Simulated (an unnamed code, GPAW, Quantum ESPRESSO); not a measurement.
# Monolayer SrPb2N2: surface electronic structure, part 6 of 7

Aim: the bands that angle-resolved photoemission would see on monolayer SrPb2N2, and the vacuum level. Spin–orbit coupling is left out of the bands unless a step names it.

unnamed code, Quantum ESPRESSO 7.5 and GPAW 26.7.0; DFT, LDA, plane-wave PAW, default files, scalar-relativistic (the session's first sound run).

So far. Step 2 (The crystal that the slab is cut from): At this lattice the functional leaves a pressure of -4.4 GPa, which narrows the bands against the functional's own equilibrium. Step 4 (Bands by layer): The largest force component on a free atom is 0.123 eV/Å. The relaxation held a dispersion term that this run leaves out, so the two needn't agree; the term doesn't enter the levels.

## (8) Quantum ESPRESSO: bands

Level of this step: DFT, LDA, plane waves, ultrasoft GBRV pseudopotentials, scalar-relativistic (Quantum ESPRESSO).

The bands are solved at chosen points on the fixed potential, and their plane-wave coefficients give each state's share by layer.

Input file bands.in:

```
&control
  calculation = 'bands'
  prefix = 'pes'
  outdir = './tmp'
  pseudo_dir = './pp'
  verbosity = 'high'
/
&system
  ibrav = 0
  nat = 5
  ntyp = 3
  ecutwfc = 40.0
  ecutrho = 200.0
  occupations = 'smearing'
  nbnd = 32
  smearing = 'fd'
  degauss = 0.00147
/
&electrons
  conv_thr = 3e-08
  mixing_beta = 0.3
  electron_maxstep = 120
  mixing_mode = 'local-TF'
  diago_full_acc = .true.
/
ATOMIC_SPECIES
Pb 207.2000 pb_lda_v1.uspp.F.UPF
N 14.0070 n_lda_v1.2.uspp.F.UPF
Sr 87.6200 sr_lda_v1.uspp.F.UPF
CELL_PARAMETERS angstrom
 3.468763141 0.000000000 -0.000000000
 -1.734381571 3.004037000 0.000000000
 -0.000000000 0.000000000 20.807360457
ATOMIC_POSITIONS crystal
Pb 0.333333333 0.666666667 0.637215784
N 0.666666667 0.333333333 0.576210073
Sr -0.000000000 0.000000000 0.500000000
N 0.333333333 0.666666667 0.423789927
Pb 0.666666667 0.333333333 0.362784216
K_POINTS crystal
48
 0.33333333 0.33333333 0.00000000 1
 0.31666667 0.31666667 0.00000000 1
 0.30000000 0.30000000 0.00000000 1
 0.28333333 0.28333333 0.00000000 1
 0.26666667 0.26666667 0.00000000 1
 0.25000000 0.25000000 0.00000000 1
 ! [... 40 more points ...]
 0.36666667 0.26666667 0.00000000 1
 0.35000000 0.30000000 0.00000000 1
```

Started as:

```console
> OMP_NUM_THREADS=1 mpirun -n 4 pw.x -nk 4 -in bands.in > bands.out
```

The program printed:

```text
[banner, memory and clock lines left out]
Program PWSCF v.7.5 starts

          URL

     Atomic positions and unit cell read from directory:
     ./tmp/pes.save/

     Message from routine setup:
     using ibrav=0 with symmetry is DISCOURAGED, use correct ibrav instead

     G-vector sticks info

     bravais-lattice index     =            0
     lattice parameter (alat)  =       6.5550  a.u.
     unit-cell volume          =    1463.1657 (a.u.)^3
     number of atoms/cell      =            5
     number of atomic types    =            3
     number of electrons       =        48.00
     number of Kohn-Sham states=           32
     kinetic-energy cutoff     =      40.0000  Ry
     charge density cutoff     =     200.0000  Ry
     Exchange-correlation= SLA  PZ   NOGX NOGC
                           (   1   1   0   0   0   0   0)

     celldm(1)=   6.555012  celldm(2)=   0.000000  celldm(3)=   0.000000
     celldm(4)=   0.000000  celldm(5)=   0.000000  celldm(6)=   0.000000

     crystal axes: (cart. coord. in units of alat)
               a(1) = (   1.000000   0.000000  -0.000000 )
               a(2) = (  -0.500000   0.866025   0.000000 )
               a(3) = (  -0.000000   0.000000   5.998496 )

     reciprocal axes: (cart. coord. in units 2 pi/alat)
               b(1) = (  1.000000  0.577350  0.000000 )
               b(2) = ( -0.000000  1.154701 -0.000000 )
               b(3) = (  0.000000  0.000000  0.166708 )

     PseudoPot. # 1 for Pb read from file:
     ./pp/pb_lda_v1.uspp.F.UPF
     Pseudo is Ultrasoft + core correction, Zval = 14.0
     Generated by new atomic code, or converted to UPF format
     Using radial grid of  899 points,  6 beta functions with:
                l(1) =   0
                l(2) =   0
                l(3) =   1
                l(4) =   1
                l(5) =   2
                l(6) =   2
     Q(r) pseudized with  6 coefficients,  rinner =    1.000   1.000   1.000
                                                       1.000   1.000

     PseudoPot. # 2 for N  read from file:
     ./pp/n_lda_v1.2.uspp.F.UPF
     Pseudo is Ultrasoft + core correction, Zval =  5.0
     Generated by new atomic code, or converted to UPF format
     Using radial grid of  729 points,  4 beta functions with:
                l(1) =   0
                l(2) =   0
                l(3) =   1
                l(4) =   1
     Q(r) pseudized with  8 coefficients,  rinner =    0.900   0.900   0.900

     PseudoPot. # 3 for Sr read from file:
     ./pp/sr_lda_v1.uspp.F.UPF
     Pseudo is Ultrasoft + core correction, Zval = 10.0
     Generated by new atomic code, or converted to UPF format
     Using radial grid of  883 points,  6 beta functions with:
                l(1) =   0
                l(2) =   0
                l(3) =   1
                l(4) =   1
                l(5) =   2
                l(6) =   2
     Q(r) pseudized with  6 coefficients,  rinner =    1.400   1.400   1.400
                                                       1.400   1.400

     atomic species   valence    mass     pseudopotential
     Pb               14.00   207.20000     Pb( 1.00)
     N                 5.00    14.00700     N ( 1.00)
     Sr               10.00    87.62000     Sr( 1.00)

     12 Sym. Ops., with inversion, found

                                    s                        frac. trans.

      isym =  1     identity

 cryst.   s( 1) = (     1          0          0      )
                  (     0          1          0      )
                  (     0          0          1      )

 cart.    s( 1) = (  1.0000000 -0.0000000  0.0000000 )
                  (  0.0000000  1.0000000  0.0000000 )
                  (  0.0000000  0.0000000  1.0000000 )

      isym =  2     180 deg rotation - cart. axis [1,0,0]

 cryst.   s( 2) = (     1          0          0      )
                  (    -1         -1          0      )
                  (     0          0         -1      )

 cart.    s( 2) = (  1.0000000  0.0000000  0.0000000 )
                  (  0.0000000 -1.0000000  0.0000000 )
                  (  0.0000000  0.0000000 -1.0000000 )

      isym =  3     120 deg rotation - cryst. axis [0,0,1]

 cryst.   s( 3) = (     0          1          0      )
                  (    -1         -1          0      )
                  (     0          0          1      )

 cart.    s( 3) = ( -0.5000000 -0.8660254  0.0000000 )
                  (  0.8660254 -0.5000000  0.0000000 )
                  (  0.0000000  0.0000000  1.0000000 )

      isym =  4     120 deg rotation - cryst. axis [0,0,-1]

 cryst.   s( 4) = (    -1         -1          0      )
                  (     1          0          0      )
                  (     0          0          1      )

 cart.    s( 4) = ( -0.5000000  0.8660254  0.0000000 )
                  ( -0.8660254 -0.5000000  0.0000000 )
                  (  0.0000000  0.0000000  1.0000000 )

      isym =  5     180 deg rotation - cryst. axis [0,1,0]

 cryst.   s( 5) = (    -1         -1          0      )
[...]
cart.    s( 5) = ( -0.5000000 -0.8660254  0.0000000 )
[...]
isym =  6     180 deg rotation - cryst. axis [1,1,0]

 cryst.   s( 6) = (     0          1          0      )
[...]
cart.    s( 6) = ( -0.5000000  0.8660254  0.0000000 )
[...]
isym =  7     inversion

 cryst.   s( 7) = (    -1          0          0      )
[...]
cart.    s( 7) = ( -1.0000000  0.0000000  0.0000000 )
[...]
isym =  8     inv. 180 deg rotation - cart. axis [1,0,0]

 cryst.   s( 8) = (    -1          0          0      )
[...]
cart.    s( 8) = ( -1.0000000 -0.0000000  0.0000000 )
[...]
isym =  9     inv. 120 deg rotation - cryst. axis [0,0,1]

 cryst.   s( 9) = (     0         -1          0      )
[...]
cart.    s( 9) = (  0.5000000  0.8660254  0.0000000 )
[...]
isym = 10     inv. 120 deg rotation - cryst. axis [0,0,-1]

 cryst.   s(10) = (     1          1          0      )
[...]
cart.    s(10) = (  0.5000000 -0.8660254  0.0000000 )
[...]
isym = 11     inv. 180 deg rotation - cryst. axis [0,1,0]

 cryst.   s(11) = (     1          1          0      )
                  (     0         -1          0      )
                  (     0          0          1      )

 cart.    s(11) = (  0.5000000  0.8660254  0.0000000 )
                  (  0.8660254 -0.5000000  0.0000000 )
                  (  0.0000000  0.0000000  1.0000000 )

      isym = 12     inv. 180 deg rotation - cryst. axis [1,1,0]

 cryst.   s(12) = (     0         -1          0      )
[...]
5        Pb     tau(   5) = (  0.6666667  0.3333333  0.3627842  )

     number of k points=    48  Fermi-Dirac smearing, width (Ry)=  0.0015
                       cart. coord. in units 2pi/alat
        k(    1) = (   0.3333333   0.5773503   0.0000000), wk =   0.0416667
        k(    2) = (   0.3166667   0.5484828   0.0000000), wk =   0.0416667
        k(    3) = (   0.3000000   0.5196152   0.0000000), wk =   0.0416667
        k(    4) = (   0.2833333   0.4907477   0.0000000), wk =   0.0416667
        k(    5) = (   0.2666667   0.4618802   0.0000000), wk =   0.0416667
        k(    6) = (   0.2500000   0.4330127   0.0000000), wk =   0.0416667
        k(    7) = (   0.2333333   0.4041452   0.0000000), wk =   0.0416667
        k(    8) = (   0.2166667   0.3752777   0.0000000), wk =   0.0416667
        k(    9) = (   0.2000000   0.3464102   0.0000000), wk =   0.0416667
        k(   10) = (   0.1833333   0.3175426   0.0000000), wk =   0.0416667
        k(   11) = (   0.1666667   0.2886751   0.0000000), wk =   0.0416667
        k(   12) = (   0.1500000   0.2598076   0.0000000), wk =   0.0416667
        k(   13) = (   0.1333333   0.2309401   0.0000000), wk =   0.0416667
        k(   14) = (   0.1166667   0.2020726   0.0000000), wk =   0.0416667
        k(   15) = (   0.1000000   0.1732051   0.0000000), wk =   0.0416667
        k(   16) = (   0.0833333   0.1443376   0.0000000), wk =   0.0416667
[...]
cryst. coord.
[...]
k(   41) = (   0.4666667   0.0666667   0.0000000), wk =   0.0416667
        k(   42) = (   0.4500000   0.1000000   0.0000000), wk =   0.0416667
        k(   43) = (   0.4333333   0.1333333   0.0000000), wk =   0.0416667
        k(   44) = (   0.4166667   0.1666667   0.0000000), wk =   0.0416667
        k(   45) = (   0.4000000   0.2000000   0.0000000), wk =   0.0416667
        k(   46) = (   0.3833333   0.2333333   0.0000000), wk =   0.0416667
        k(   47) = (   0.3666667   0.2666667   0.0000000), wk =   0.0416667
        k(   48) = (   0.3500000   0.3000000   0.0000000), wk =   0.0416667

     Dense  grid:    69987 G-vectors     FFT dimensions: (  30,  30, 180)

     Smooth grid:    50025 G-vectors     FFT dimensions: (  27,  27, 160)

     Check: negative core charge=   -0.000006

     The potential is recalculated from file :
     ./tmp/pes.save/charge-density

     negative rho (up, down):  1.032E-01 0.000E+00
     Starting wfcs are   39 randomized atomic wfcs

     Band Structure Calculation
     Davidson diagonalization with overlap

     Computing kpt #:     1  of    12 on this pool

     Computing kpt #:     2  of    12 on this pool

     Computing kpt #:     3  of    12 on this pool

     Computing kpt #:     4  of    12 on this pool

     Computing kpt #:     5  of    12 on this pool

     Computing kpt #:     6  of    12 on this pool

     Computing kpt #:     7  of    12 on this pool

     Computing kpt #:     8  of    12 on this pool

     Computing kpt #:     9  of    12 on this pool

     Computing kpt #:    10  of    12 on this pool

     Computing kpt #:    11  of    12 on this pool
     c_bands:  1 eigenvalues not converged

     Computing kpt #:    12  of    12 on this pool
     c_bands:  1 eigenvalues not converged

     ethr =  6.25E-11,  avg # of iterations =108.2

     End of band structure calculation

          k = 0.3333 0.5774 0.0000 (  6234 PWs)   bands (ev):

   -31.0868 -14.5582 -14.5582 -14.1321 -14.0147 -13.9766 -13.9766 -13.9514
   -13.9463 -13.9100 -13.9100 -13.7054 -13.7054 -13.2437  -9.5485  -9.5485
    -5.3277  -5.3277  -1.7395  -1.0563  -0.3134  -0.3134   0.9681   0.9681
     4.4010   4.6929   5.5823   5.5823   7.1890   7.1890   8.2290   8.2290

          k = 0.3167 0.5485 0.0000 (  6240 PWs)   bands (ev):

   -31.0875 -14.5839 -14.5341 -14.1311 -14.0154 -13.9958 -13.9790 -13.9487
   -13.9396 -13.9085 -13.9016 -13.7313 -13.6677 -13.2462  -9.6095  -9.5080
    -5.3507  -5.3037  -1.7075  -1.0746  -0.3670  -0.2401   0.9202   1.0115
     4.4173   4.6481   5.6217   5.6373   7.0295   7.2810   8.1903   8.2023

          k = 0.3000 0.5196 0.0000 (  6230 PWs)   bands (ev):

   -31.0897 -14.6049 -14.5161 -14.1287 -14.0238 -14.0114 -13.9884 -13.9570
   -13.9309 -13.8986 -13.8872 -13.7450 -13.6209 -13.2543  -9.6829  -9.4998
    -5.3732  -5.2724  -1.6138  -1.1257  -0.3456  -0.2156   0.8797   1.0535
     4.4684   4.5598   5.6894   5.8008   6.8571   7.2857   8.0466   8.1396

          k = 0.2833 0.4907 0.0000 (  6245 PWs)   bands (ev):

   -31.0936 -14.6181 -14.5034 -14.1260 -14.0417 -14.0166 -13.9942 -13.9639
   -13.9315 -13.8902 -13.8707 -13.7500 -13.5668 -13.2689  -9.7663  -9.5296
    -5.3833  -5.2379  -1.4660  -1.1810  -0.2676  -0.2604   0.8780   1.0849
     4.4879   4.5452   5.7744   6.0213   6.6898   7.2326   7.8749   8.0051

          k = 0.2667 0.4619 0.0000 (  6253 PWs)   bands (ev):

[...]
k = 0.2500 0.4330 0.0000 (  6237 PWs)   bands (ev):

[...]
k = 0.2333 0.4041 0.0000 (  6267 PWs)   bands (ev):

[...]
k = 0.2167 0.3753 0.0000 (  6273 PWs)   bands (ev):

[...]
k = 0.2000 0.3464 0.0000 (  6259 PWs)   bands (ev):

[...]
k = 0.1833 0.3175 0.0000 (  6255 PWs)   bands (ev):

[...]
k = 0.1667 0.2887 0.0000 (  6261 PWs)   bands (ev):

[...]
k = 0.1500 0.2598 0.0000 (  6269 PWs)   bands (ev):

[...]
k = 0.1333 0.2309 0.0000 (  6263 PWs)   bands (ev):

[...]
k = 0.1167 0.2021 0.0000 (  6247 PWs)   bands (ev):

[...]
k = 0.1000 0.1732 0.0000 (  6269 PWs)   bands (ev):

[...]
k = 0.0833 0.1443 0.0000 (  6309 PWs)   bands (ev):

[...]
k = 0.4667 0.3464 0.0000 (  6226 PWs)   bands (ev):

[...]
k = 0.4500 0.3753 0.0000 (  6226 PWs)   bands (ev):

[...]
k = 0.4333 0.4041 0.0000 (  6206 PWs)   bands (ev):

[...]
k = 0.4167 0.4330 0.0000 (  6230 PWs)   bands (ev):

[...]
k = 0.4000 0.4619 0.0000 (  6222 PWs)   bands (ev):

[...]
k = 0.3833 0.4907 0.0000 (  6220 PWs)   bands (ev):

[...]
k = 0.3667 0.5196 0.0000 (  6228 PWs)   bands (ev):

   -31.0891 -14.6221 -14.5057 -14.1296 -14.0353 -14.0163 -13.9962 -13.9376
   -13.9161 -13.9087 -13.8845 -13.7518 -13.6108 -13.2515  -9.6960  -9.4683
    -5.3448  -5.3208  -1.6237  -1.0878  -0.4968  -0.0829   0.9348   0.9781
     4.4175   4.5229   5.6770   5.8887   6.7367   7.3621   8.0786   8.3925

          k = 0.3500 0.5485 0.0000 (  6258 PWs)   bands (ev):

   -31.0874 -14.5879 -14.5310 -14.1312 -14.0148 -14.0021 -13.9787 -13.9424
   -13.9370 -13.9147 -13.8987 -13.7332 -13.6653 -13.2458  -9.6138  -9.5014
    -5.3416  -5.3154  -1.7085  -1.0682  -0.4076  -0.2035   0.9367   0.9922
     4.4107   4.6428   5.5925   5.6774   6.9958   7.3072   8.1658   8.2770

     XML data file, pseudopotentials, collected wavefunctions

```

Hardware: 4 MPI ranks of Intel Xeon 6975P-C (Granite Rapids), shared host.

A(k,E), total over k along the path and E. Zero: valence-band maximum.

Ten even steps from '_' (0.0 eV⁻¹) to '@' (5.7 eV⁻¹), each cell a mean:
```
::::--++++--::::==++++++++++++****====______..::::++==----::
::----====....++%%==--::..::--==**==____..======----++__::--
____--++**@@%%**++==++++**++++==::----++--..________..++..__
==++==::__......________________..--++..____________::--====
..______..--++++__________________::--::::::::::::::______..
++==++++++::____==--__________..==--::--..____________::++++
..________________::==------==--______..====--::--++++--....
______________________::--::..______________::--::__________
____________________________________________________________
____________________________________________________________
________________..::--::::::::::..__________________________
----==++++++++++----==++**++==--==++----::----::::--::------
::::....____..--************##**++++++++++++==------::::::::
__..::--::--++==--==--::::::--==--::::::--::--==++++::::::..
======--==------::______________..::::::..________..::----==
::--======--::____________________..::::==++--::--------::::
----..______________________________________::::::::::::----
____________________________________________________________
____________________________________________________________
____________________________________________________________
____________________________________________________________
____________________________________________________________
```
Columns: k along the path (Å⁻¹) from 0 to 2.86; rows upwards: E (eV) from -6.37 to 6.04.

Peaks of A(k,E) at the labelled points: for each region the eleven nearest the zero at most, each over 6 % of that point's highest, and the highest may be left out; weight and spread sum the levels within three half widths or 0.3 eV, so near peaks share levels. Peaks of the spectral function, the first 40 of 83 rows:

| point | weight on | E (eV) | A (1/eV) | weight near the peak | rms spread of levels (eV) |
| --- | --- | --- | --- | --- | --- |
| K | total | -3.41 | 6.422 | 1 | 0 |
| K | total | -2.73 | 6.443 | 1 | 0 |
| K | total | -1.99 | 12.61 | 2 | 0 |
| K | total | -0.71 | 12.48 | 2 | 0 |
| K | total | 2.73 | 6.581 | 2 | 0.146 |
| K | total | 3.03 | 6.443 | 2 | 0.146 |
| K | total | 3.91 | 12.77 | 2 | 0 |
| K | total | 5.51 | 12.43 | 2 | 0 |
| K | top | -3.41 | 3.025 | 0.471 | 0 |
| K | top | -2.73 | 3.022 | 0.47 | 0 |
| K | top | -1.99 | 4.907 | 0.778 | 0 |
| K | top | -0.71 | 5.574 | 0.893 | 0 |
| K | top | 2.73 | 3.081 | 0.949 | 0.146 |
| K | top | 3.03 | 3.091 | 0.949 | 0.146 |
| K | top | 3.91 | 5.496 | 0.861 | 0 |
| K | top | 5.51 | 3.87 | 0.622 | 0 |
| K | middle | -3.41 | 0.373 | 0.058 | 0 |
| K | middle | -2.73 | 0.398 | 0.06 | 0 |
| K | middle | -1.99 | 2.797 | 0.445 | 0 |
| K | middle | -0.71 | 1.335 | 0.214 | 0 |
| K | middle | 2.73 | 0.419 | 0.102 | 0.141 |
| K | middle | 3.91 | 1.772 | 0.278 | 0 |
| K | middle | 5.51 | 4.688 | 0.755 | 0 |
| Γ | total | -1.43 | 6.362 | 1 | 0 |
| Γ | total | -0.95 | 12.74 | 2 | 0 |
| Γ | total | -0.35 | 12.68 | 3 | 0.132 |
| Γ | total | -0.07 | 6.672 | 3 | 0.132 |
| Γ | total | 1.73 | 6.426 | 1 | 0 |
| Γ | total | 2.33 | 6.262 | 1 | 0 |
| Γ | total | 4.47 | 6.372 | 1 | 0 |
| Γ | total | 4.85 | 7.44 | 2 | 0.06 |
| Γ | total | 4.97 | 7.421 | 2 | 0.06 |
| Γ | total | 5.87 | 6.894 | 3 | 0.112 |
| Γ | top | -1.43 | 1.975 | 0.307 | 0 |
| Γ | top | -0.95 | 5.407 | 0.85 | 0 |
| Γ | top | -0.35 | 5.955 | 1.359 | 0.129 |
| Γ | top | -0.07 | 2.805 | 1.359 | 0.129 |
| Γ | top | 1.73 | 2.993 | 0.466 | 0 |
| Γ | top | 2.33 | 2.914 | 0.466 | 0 |
| Γ | top | 4.47 | 1.413 | 0.222 | 0 |

(Continued in part 7 of 7.)

[Logs are printed without paths, hosts, clocks, repeated set-up lines and the standing remarks that a program may print on its own settings, such as how far it seeks lower states.]

[Hosts, paths, dates, database ids (printed as entryN), source tags and the programs' standing remarks are cut or masked in the printed files.]

[Maps of the electrostatic potential energy from the unnamed code leave out the sawtooth potential of an applied field or a dipole correction, so their vacuum need not be flat; work functions include it.]
